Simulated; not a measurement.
# The hydrogen on a lattice site H_N in GaN (F-43m) at charge 0

Aim: the structure, spin and electronic states of H_N in GaN (F-43m) with charge 0. The model is a cell of 54 host atoms with 1 N taken out and 1 H put in.

Method: plane-wave PAW DFT, r2SCAN; relaxation and single points of a defect supercell.

## Step 1: The starting structure

The cell holds 54 atoms: 27 Ga, 26 N and 1 H. Cell: a = 9.542 Å, b = 9.542 Å, c = 9.542 Å, α = 60.0°, β = 60.0°, γ = 60.0°. It derives from GaN (space group F-43m). Nearest the centre at fractional (0.417, 0.417, 0.417): H28 at 0.00 Å, Ga29 at 1.95 Å, Ga45 at 1.95 Å, Ga33 at 1.95 Å, Ga27 at 1.95 Å, N46 at 3.18 Å, N34 at 3.18 Å, N16 at 3.18 Å.

As a file:

```xyz
54
Lattice="0.0000 6.7473 6.7473 6.7473 0.0000 6.7473 6.7473 6.7473 0.0000" Properties=species:S:1:pos:R:3 pbc="T T T"
Ga    0.0000    0.0000    0.0000
N     1.1245    1.1245    1.1245
Ga    2.2491    2.2491    0.0000
N     3.3736    3.3736    1.1245
Ga    4.4982    4.4982    0.0000
N     5.6227    5.6227    1.1245
Ga    2.2491    0.0000    2.2491
N     3.3736    1.1245    3.3736
Ga    4.4982    2.2491    2.2491
N     5.6227    3.3736    3.3736
Ga    6.7473    4.4982    2.2491
N     7.8718    5.6227    3.3736
Ga    4.4982    0.0000    4.4982
N     5.6227    1.1245    5.6227
Ga    6.7473    2.2491    4.4982
N     7.8718    3.3736    5.6227
Ga    8.9964    4.4982    4.4982
N    10.1209    5.6227    5.6227
Ga    0.0000    2.2491    2.2491
N     1.1245    3.3736    3.3736
Ga    2.2491    4.4982    2.2491
N     3.3736    5.6227    3.3736
Ga    4.4982    6.7473    2.2491
N     5.6227    7.8718    3.3736
Ga    2.2491    2.2491    4.4982
N     3.3736    3.3736    5.6227
Ga    4.4982    4.4982    4.4982
H     5.6227    5.6227    5.6227
Ga    6.7473    6.7473    4.4982
N     7.8718    7.8718    5.6227
Ga    4.4982    2.2491    6.7473
N     5.6227    3.3736    7.8718
Ga    6.7473    4.4982    6.7473
N     7.8718    5.6227    7.8718
Ga    8.9964    6.7473    6.7473
N    10.1209    7.8718    7.8718
Ga    0.0000    4.4982    4.4982
N     1.1245    5.6227    5.6227
Ga    2.2491    6.7473    4.4982
N     3.3736    7.8718    5.6227
Ga    4.4982    8.9964    4.4982
N     5.6227   10.1209    5.6227
Ga    2.2491    4.4982    6.7473
N     3.3736    5.6227    7.8718
Ga    4.4982    6.7473    6.7473
N     5.6227    7.8718    7.8718
Ga    6.7473    8.9964    6.7473
N     7.8718   10.1209    7.8718
Ga    4.4982    4.4982    8.9964
N     5.6227    5.6227   10.1209
Ga    6.7473    6.7473    8.9964
N     7.8718    7.8718   10.1209
Ga    8.9964    8.9964    8.9964
N    10.1209   10.1209   10.1209
```

The host's dielectric constants go in as inputs: 6.00 for the electrons alone, 10.56 with the ions, computed on the host (DFPT, PBEsol, on the r2SCAN cell), and a cell off the functional's own equilibrium shifts the ionic part.

The cell's shortest repeat is 9.5 Å.

## Step 2: Relaxing the atoms, r2SCAN

Random displacements of about 0.05 Å break the site symmetry at the start, so that the relaxation can reach a distorted minimum if there is one. Forces are taken on a 2×2×2 shifted mesh.

q0.relax/input.yaml

```yaml
crystal:
  lattice:
    - [0.0, 2.24909694, 2.24909694]
    - [2.24909694, 0.0, 2.24909694]
    - [2.24909694, 2.24909694, 0.0]
  atoms:
    - { symbol: Ga, position: [0.0, 0.0, 0.0] }
    - { symbol: "N", position: [0.25, 0.25, 0.25] }
  supercell: [3, 3, 3]
  defects: [{ substitution: { at: 27, symbol: H } }]
basis:
  ecutwfc: 500
  xc_grid: 2
hamiltonian:
  xc: r2scan
  pseudopotentials: { kind: paw, paw: { folder: soft_1 } }
kpoints:
  mp_grid: { grid: [2, 2, 2], shift: [0.5, 0.5, 0.5] }
scf:
  occupations: { method: fixed }
  max_iter: 80
output:
  forces: true
  charged_corrections: { epsilon: 6.0, static_epsilon: 10.56 }
relax:
  f_tol: 0.02
  max_steps: 80
  random_displacement: { amplitude: 0.05, seed: 7824 }
checkpoint:
  write: "../q0.relax.run"
  compress: false
  write_wavefunctions: true
  write_every: 100000
```

Command:

```sh
$ dft run input.yaml --threads 4 --pin off --max-ram 15073MiB --backend cpu --events-out ev --progress --plain --runs-dir out
```

Numbers of over 12 decimals in the logs are rounded to 6 here.

Output:

```text
[... repeated set-up lines and file paths are left out, and long positions are rounded to six places ...]
Engine: dft, aarch64-unknown-linux-gnu
Pseudopotentials: kind: paw
Pseudopotential: Ga, paw, valence charge 13, recommended cutoff 500 eV (meta_gga), soft_1/Ga.paw
Pseudopotential: N, paw, valence charge 5, recommended cutoff 500 eV (meta_gga), soft_1/N.paw
Pseudopotential: H, paw, valence charge 1, recommended cutoff 500 eV (meta_gga), soft_1/H.paw
Functional definition: r2SCAN
  parameter k0 = 0.174
  parameter k1 = 0.065
  parameter a1 = 4.9479
  exchange = r2scan_x(k0 = k0, k1 = k1, a1 = a1)
  correlation = r2scan_c
Crystal: 54 atoms, lattice volume = 614.353 Å³
Basis set: ecut = 500 eV, 15593 PW (Γ), exchange–correlation on 144×144×144 points (8 copies of the dense FFT grid, shifted against one another)
Bands: 295, of which v1, the nominal top of the filled ones, is band 241 counted from 1 (240 counted from 0)
Symmetry: 1 space group operations
k-points: 4 of 8 (time reversal used)
Non-local potential: Ga, projectors of the file, l = 0: 2, l = 1: 2, l = 2: 3, l = 3: 1
Non-local potential: N, projectors of the file, l = 0: 2, l = 1: 2, l = 2: 1
Non-local potential: H, projectors of the file, l = 0: 2, l = 1: 1
PAW form: soft (Blöchl's): semilocal exchange-correlation on the pseudo side does not see the compensation charge
PAW frozen core: Ga, regenerated for the run's functional (the file was generated under x = pbe(κ = 0.804, μ = 0.219515), c = pbe(β = 0.066725))
PAW frozen core: N, regenerated for the run's functional (the file was generated under x = pbe(κ = 0.804, μ = 0.219515), c = pbe(β = 0.066725))
PAW one-centre angular grid: Ga, 590 points (default); XC on 160 Gauss nodes
PAW one-centre angular grid: N, 302 points (default); XC on 160 Gauss nodes
PAW one-centre angular grid: H, 302 points (default); XC on 160 Gauss nodes
Initial density: superposition of atomic densities (chi_scale 0.1, normalization cell, long waves kept (reshape's long-wave potential 0.24 eV rms))
Initial wavefunctions: pseudopotential atomic-orbital guess
Functional: x = r2scan, c = r2scan; τ floored in thin density (d = 2e-4 eV/Å³)
SCF iter   1: F=—  HF=-112398.500838 eV  |F-HF|=—  |Δ(HF+E_count)|=         —  Δρ=1.12e-1  dr2=6.22e1  dr2_τ=7.21e0  ethr=3.10e-3  ⟨swp⟩=4.0  Hψ=3114  notcnv=0  defer=195
preconditioner: auto → Resta (q_TF=auto, 2.620 Å⁻¹)  ε∞=4.4  [insulator: Δε(μ)=0.269 eV  Ē_g=17.729 eV  n_scr=168 (ndim 8)  ℏωp=32.9 eV  f_vac=0.000  ε∞_Penn≈4.4]
SCF iter   2: F=—  HF=-112385.753393 eV  |F-HF|=—  |Δ(HF+E_count)|=    1.27e1  Δρ=5.03e-2  dr2=8.92e0  dr2_τ=9.34e-1  ethr=3.10e-3  ⟨swp⟩=2.0  Hψ=2274  notcnv=0  defer=201
SCF iter   3: F=—  HF=-112386.574767 eV  |F-HF|=—  |Δ(HF+E_count)|=   8.21e-1  Δρ=1.75e-2  dr2=1.45e0  dr2_τ=1.02e-1  ethr=1.85e-3  ⟨swp⟩=2.0  Hψ=1315  notcnv=0  defer=207
SCF iter   4: F=—  HF=-112386.505862 eV  |F-HF|=—  |Δ(HF+E_count)|=   6.89e-2  Δρ=3.57e-3  dr2=5.38e-2  dr2_τ=3.11e-3  ethr=3.01e-4  ⟨swp⟩=2.0  Hψ=1616  notcnv=0  defer=208
SCF iter   5: F=—  HF=-112386.545363 eV  |F-HF|=—  |Δ(HF+E_count)|=   3.95e-2  Δρ=2.06e-3  dr2=1.90e-2  dr2_τ=1.40e-3  ethr=1.12e-5  ⟨swp⟩=3.0  Hψ=1961  notcnv=0  defer=208
SCF iter   6: F=—  HF=-112386.536570 eV  |F-HF|=—  |Δ(HF+E_count)|=   8.79e-3  Δρ=3.14e-4  dr2=6.79e-4  dr2_τ=2.50e-5  ethr=3.94e-6  ⟨swp⟩=2.0  Hψ=1957  notcnv=0  defer=208
SCF iter   7: F=—  HF=-112386.536537 eV  |F-HF|=—  |Δ(HF+E_count)|=   3.32e-5  Δρ=1.16e-4  dr2=6.04e-5  dr2_τ=8.22e-6  ethr=1.41e-7  ⟨swp⟩=2.0  Hψ=1950  notcnv=0  defer=198
SCF iter   8: F=—  HF=-112386.536587 eV  |F-HF|=—  |Δ(HF+E_count)|=   5.02e-5  Δρ=5.59e-5  dr2=1.47e-5  dr2_τ=2.08e-6  ethr=2.07e-9  ⟨swp⟩=4.0  Hψ=3984  notcnv=0
SCF iter   9: F=-112386.536597 eV  HF=-112386.536597 eV  |F-HF|=5.01e-8  |Δ(HF+E_count)|=   9.34e-6  Δρ=1.51e-5  dr2=1.25e-6  dr2_τ=8.36e-8  ethr=2.07e-9  ⟨swp⟩=4.0  Hψ=3151  notcnv=0
SCF 1 converged in 9 iterations: F = -112386.536597 eV  dr2 = 1.25e-6
  greatest PAW one-centre occupation: 0.994 electrons in one spin orbital (limit 2), on the Ga atom at site 8 (counted from 0), in its partial waves of l = 2
relax step   1: F+E_penalty+E_count = -112386.53659660 eV  Δ(F+E_penalty+E_count) = +0.000e0 eV  max|allowed force component| = 1.578e0 eV/Å  Δτ_max = 0.0000 Å  (9 SCF iters, dr2 threshold 1.00e-5 eV, accepted)
[... the SCF cycles and remarks between the steps are left out from here to the last step ...]
relax step   2: F+E_penalty+E_count = -112387.46409350 eV  Δ(F+E_penalty+E_count) = -9.275e-1 eV  max|allowed force component| = 9.044e-1 eV/Å  Δτ_max = 0.0870 Å  (6 SCF iters, dr2 threshold 1.00e-4 eV, accepted)
relax step   3: F+E_penalty+E_count = -112387.88349687 eV  Δ(F+E_penalty+E_count) = -4.194e-1 eV  max|allowed force component| = 7.716e-1 eV/Å  Δτ_max = 0.2000 Å  (6 SCF iters, dr2 threshold 5.11e-5 eV, accepted)
relax step   4: F+E_penalty+E_count = -112388.17809720 eV  Δ(F+E_penalty+E_count) = -2.946e-1 eV  max|allowed force component| = 1.140e0 eV/Å  Δτ_max = 0.1952 Å  (6 SCF iters, dr2 threshold 1.00e-4 eV, accepted)
relax step   5: F+E_penalty+E_count = -112388.52163605 eV  Δ(F+E_penalty+E_count) = -3.435e-1 eV  max|allowed force component| = 9.681e-1 eV/Å  Δτ_max = 0.1952 Å  (5 SCF iters, dr2 threshold 1.00e-4 eV, accepted)
relax step   6: F+E_penalty+E_count = -112388.84468713 eV  Δ(F+E_penalty+E_count) = -3.231e-1 eV  max|allowed force component| = 5.433e-1 eV/Å  Δτ_max = 0.1952 Å  (5 SCF iters, dr2 threshold 1.00e-4 eV, accepted)
relax step   7: F+E_penalty+E_count = -112388.95363447 eV  Δ(F+E_penalty+E_count) = -1.089e-1 eV  max|allowed force component| = 1.613e-1 eV/Å  Δτ_max = 0.1957 Å  (5 SCF iters, dr2 threshold 9.30e-5 eV, accepted)
relax step   8: F+E_penalty+E_count = -112388.93894355 eV  Δ(F+E_penalty+E_count) = +1.469e-2 eV  max|allowed force component| = 2.929e-1 eV/Å  Δτ_max = 0.1972 Å  (8 SCF iters, dr2 threshold 2.29e-6 eV, rejected (line search))
relax step   9: F+E_penalty+E_count = -112388.98166788 eV  Δ(F+E_penalty+E_count) = -2.803e-2 eV  max|allowed force component| = 4.813e-2 eV/Å  Δτ_max = 0.0938 Å  (9 SCF iters, accepted)
relax step  10: F+E_penalty+E_count = -112388.98397901 eV  Δ(F+E_penalty+E_count) = -2.311e-3 eV  max|allowed force component| = 2.871e-2 eV/Å  Δτ_max = 0.0437 Å  (7 SCF iters, accepted)
SCF iter   1: F=—  HF=-112388.983977 eV  |F-HF|=—  |Δ(HF+E_count)|=         —  Δρ=3.48e-4  dr2=3.25e-4  dr2_τ=3.83e-4  ethr=5.85e-7  ⟨swp⟩=4.0  Hψ=2672  notcnv=0  defer=208
SCF iter   2: F=—  HF=-112388.984201 eV  |F-HF|=—  |Δ(HF+E_count)|=   2.24e-4  Δρ=1.84e-4  dr2=8.90e-5  dr2_τ=1.19e-6  ethr=6.75e-8  ⟨swp⟩=2.0  Hψ=2251  notcnv=0  defer=197
SCF iter   3: F=—  HF=-112388.984169 eV  |F-HF|=—  |Δ(HF+E_count)|=   3.23e-5  Δρ=2.69e-5  dr2=4.99e-6  dr2_τ=3.51e-7  ethr=1.85e-8  ⟨swp⟩=2.0  Hψ=1861  notcnv=0  defer=197
SCF iter   4: F=—  HF=-112388.984169 eV  |F-HF|=—  |Δ(HF+E_count)|=   4.45e-7  Δρ=1.45e-5  dr2=1.06e-6  dr2_τ=1.59e-7  ethr=1.03e-9  ⟨swp⟩=2.0  Hψ=1947  notcnv=0  defer=197
SCF iter   5: F=—  HF=-112388.984169 eV  |F-HF|=—  |Δ(HF+E_count)|=   2.46e-7  Δρ=4.71e-6  dr2=1.21e-7  dr2_τ=3.87e-9  ethr=2.19e-10  ⟨swp⟩=2.0  Hψ=1946  notcnv=0  defer=197
SCF iter   6: F=-112388.984169 eV  HF=-112388.984169 eV  |F-HF|=1.81e-8  |Δ(HF+E_count)|=   2.56e-8  Δρ=1.83e-6  dr2=1.96e-8  dr2_τ=2.12e-9  ethr=2.07e-11  ⟨swp⟩=4.0  Hψ=3983  notcnv=0
SCF 11 converged in 6 iterations: F = -112388.984169 eV  dr2 = 1.96e-8
relax step  11: F+E_penalty+E_count = -112388.98416879 eV  Δ(F+E_penalty+E_count) = -1.898e-4 eV  max|allowed force component| = 8.263e-3 eV/Å  Δτ_max = 0.0067 Å  (6 SCF iters, accepted)
NSCF: frozen V_eff on 4 k-points
the band table was solved once a step of the walk had ended and its energy, with any forces and stress, was formed, with the checks that follow a solve (4616 applications of the Hamiltonian). They found nothing against the state; [...]
iter 1 solved again at ethr=4.07e-12 eV; its pass at ethr=3.10e-3 eV (dr2=1.96e-8 eV) is discarded
SCF iter   1: F=—  HF=-112388.984169 eV  |F-HF|=—  |Δ(HF+E_count)|=         —  Δρ=1.83e-6  dr2=1.96e-8  dr2_τ=2.12e-9  ethr=4.07e-12  ⟨swp⟩=2.0  Hψ=4237  notcnv=0
SCF iter   2: F=-112388.984169 eV  HF=-112388.984169 eV  |F-HF|=1.28e-9  |Δ(HF+E_count)|=   4.41e-9  Δρ=7.10e-7  dr2=3.41e-9  dr2_τ=3.81e-10  ethr=4.07e-12  ⟨swp⟩=3.2  Hψ=3125  notcnv=0
SCF 12 converged in 2 iterations: F = -112388.984169 eV  dr2 = 3.41e-9
NSCF: frozen V_eff on 4 k-points
the band table was solved once a step of the walk had ended and its energy, with any forces and stress, was formed, with the checks that follow a solve (3541 applications of the Hamiltonian). They found nothing against the state; [...]
SCF converged after 2 iterations
Free energy (F): -112388.984169 eV
Harris-Foulkes:  -112388.984169 eV  (|F-HF|=1.28e-9)
Internal energy: -112388.984169 eV  (E = F + TS)
E sigma→0 (E₀):  -112388.984169 eV
Fermi energy:    10.488010 eV
--- Per-component energies (eV) ---
  E_band       = -468.875633
  E_kinetic    = 6378.419322
  E_local      = -38288.445907  (includes V_loc(G=0)·N_el)
  E_nonlocal   = -1471.649455
  E_hartree    = 24295.724467
  E_xc         = -3078.981029
  E_vxc        = -3711.238335  (∫ρ·V_xc dr)
  E_paw        = -57679.344341  (= ΣΔE_a)
  E_vpaw       = -12169.642351  (= ΣTr[D̂ρ^β])
  E_aug_tail   = 0.000480  (compensation charges beyond the density's cutoff)
  E_vtau       = 202.231465  (kinetic-family band-sum trace: ∫τ·v_τ [+ j·A + Jᵃ·Aᵃ] dr)
  E_ewald      = -42526.306258
  E_core_change = -18.401449  (= ΣΔE_core)
  E_smearing   = -0.000000  (= −TS)
  E_closure    = -0.000000  (closes the sum)
  Σ components = -112388.984169   (vs F -112388.984169, Δ=0.00e0)
--- Forces (eV/Å), atoms counted from 1 ---
  atom   1  Ga    -0.00047344    -0.00131506     0.00151196
  atom   2  N      0.00098280    -0.00146520     0.00088821
  [... 9 atoms left out ...]
  atom  12  N      0.00091459     0.00096635    -0.00285236
  [... 3 atoms left out ...]
  atom  16  N      0.00470163    -0.00379984    -0.00067002
  [... 10 atoms left out ...]
  atom  27  Ga     0.00081261    -0.00765657    -0.00287723
  atom  28  H      0.00085294     0.00142571     0.00032308
  atom  29  Ga     0.00826224     0.00047107    -0.00450565
  atom  30  N      0.00052600     0.00168474     0.00075359
  [... 2 atoms left out ...]
  atom  33  Ga     0.00263244     0.00282599    -0.00246175
  atom  34  N     -0.00583764    -0.00124512    -0.00415503
  [... 10 atoms left out ...]
  atom  45  Ga     0.00718636    -0.00105297     0.00545061
  atom  46  N     -0.00012318    -0.00078380    -0.00015316
  [... 8 atoms left out ...]
  max |Σ_I F_I| component: 5.62e-3 eV/Å
--- Band table (eV) ---
  k-point 0: bands = ["-7.3534", "-6.8982", "-6.7582", "-6.7048", [... 287 left out ...] "18.8321", "19.0908", "19.2301", "19.3076"]
  k-point 1: bands = ["-7.1804", "-7.0110", "-6.8718", "-6.8247", [... 287 left out ...] "18.6851", "18.8943", "18.9902", "19.0697"]
  [... further k-points left out ...]
--- Relaxed structure (11 steps of the walk, 10 accepted, 0 SCFs on fresh bases) ---
  F+E_penalty+E_count = -112388.98416879 eV   max|allowed force component| = 8.263e-3 eV/Å
  atoms:
    - { symbol: Ga, position: [-0.002315, -0.002345, 0.002268] }
    - { symbol: N, position: [0.081693, 0.081684, 0.084701] }
    [... 9 atoms left out ...]
    - { symbol: N, position: [0.077113, 0.415065, 0.751795] }
    [... 3 atoms left out ...]
    - { symbol: N, position: [0.088884, 0.745864, 0.415671] }
    [... 10 atoms left out ...]
    - { symbol: Ga, position: [0.327456, 0.327301, 0.363237] }
    - { symbol: H, position: [0.502864, 0.503078, 0.329806] }
    - { symbol: Ga, position: [0.327535, 0.327386, 0.648026] }
    - { symbol: N, position: [0.411643, 0.411654, 0.743970] }
    [... 2 atoms left out ...]
    - { symbol: Ga, position: [0.337549, 0.685366, 0.321619] }
    - { symbol: N, position: [0.415739, 0.754615, 0.419323] }
    [... 10 atoms left out ...]
    - { symbol: Ga, position: [0.685134, 0.337383, 0.321819] }
    - { symbol: N, position: [0.754443, 0.415721, 0.419337] }
    [... 8 atoms left out ...]
```

Run time: 9.3 min. Hardware: 4 threads of Arm Neoverse V1, shared host; peak memory 5.2 GiB; 37 min of CPU time.

Step by step:

```
step  energy less that of the first step (eV)  largest force component (eV/Å)
   1                                   0.0000                          1.5784
   2                                  -0.9275                          0.9044
   3                                  -1.3469                          0.7716
   4                                  -1.6415                          1.1403
   5                                  -1.9850                          0.9681
   6                                  -2.3081                          0.5433
   7                                  -2.4170                          0.1613
   8                                  -2.4023                          0.2929
   9                                  -2.4451                          0.0481
  10                                  -2.4474                          0.0287
  11                                  -2.4476                          0.0083
```

Relaxation step 8 was tried and not accepted.

The atoms that moved most (Å, from the sites as typed, ahead of the random displacement, the mean shift of all atoms taken out):

```
atom      dx      dy      dz  length
 H28  -0.001  -0.003   1.163   1.163
Ga29  -0.164  -0.163  -0.081   0.245
Ga27   0.163   0.164  -0.082   0.245
Ga33   0.049  -0.049   0.153   0.168
Ga45  -0.049   0.049   0.150   0.165
 N26   0.073   0.073  -0.069   0.125
 N30  -0.073  -0.073  -0.069   0.124
 N48   0.017  -0.017  -0.073   0.077
```

The largest force component ends at 0.0083 eV/Å, within the tolerance of 0.02 eV/Å. The energy fell by 2.45 eV, counted from the randomly displaced start.

Neighbours of H28 at the end:

```
atom  distance (Å)
Ga33         1.662
Ga45         1.664
 N44         2.551
 N32         2.551
 N46         2.554
 N34         2.555
Ga49         2.728
Ga27         2.730
Ga51         2.732
Ga29         2.732
```

(Part 1 of 2 ends here.)

[Logs are printed without paths, hosts, clocks, repeated set-up lines and the standing remarks that a program may print on its own settings, such as how far it seeks lower states.]

[Hosts, paths, dates, database ids (printed as entryN), source tags and the programs' standing remarks are cut or masked in the printed files.]

[A defect's name tells the site on which it was built; relaxed atoms can leave that site.]

[For some hosts the program warned that the k-mesh of the response run may be too coarse for force constants and the static dielectric constant; such warnings are not shown here.]
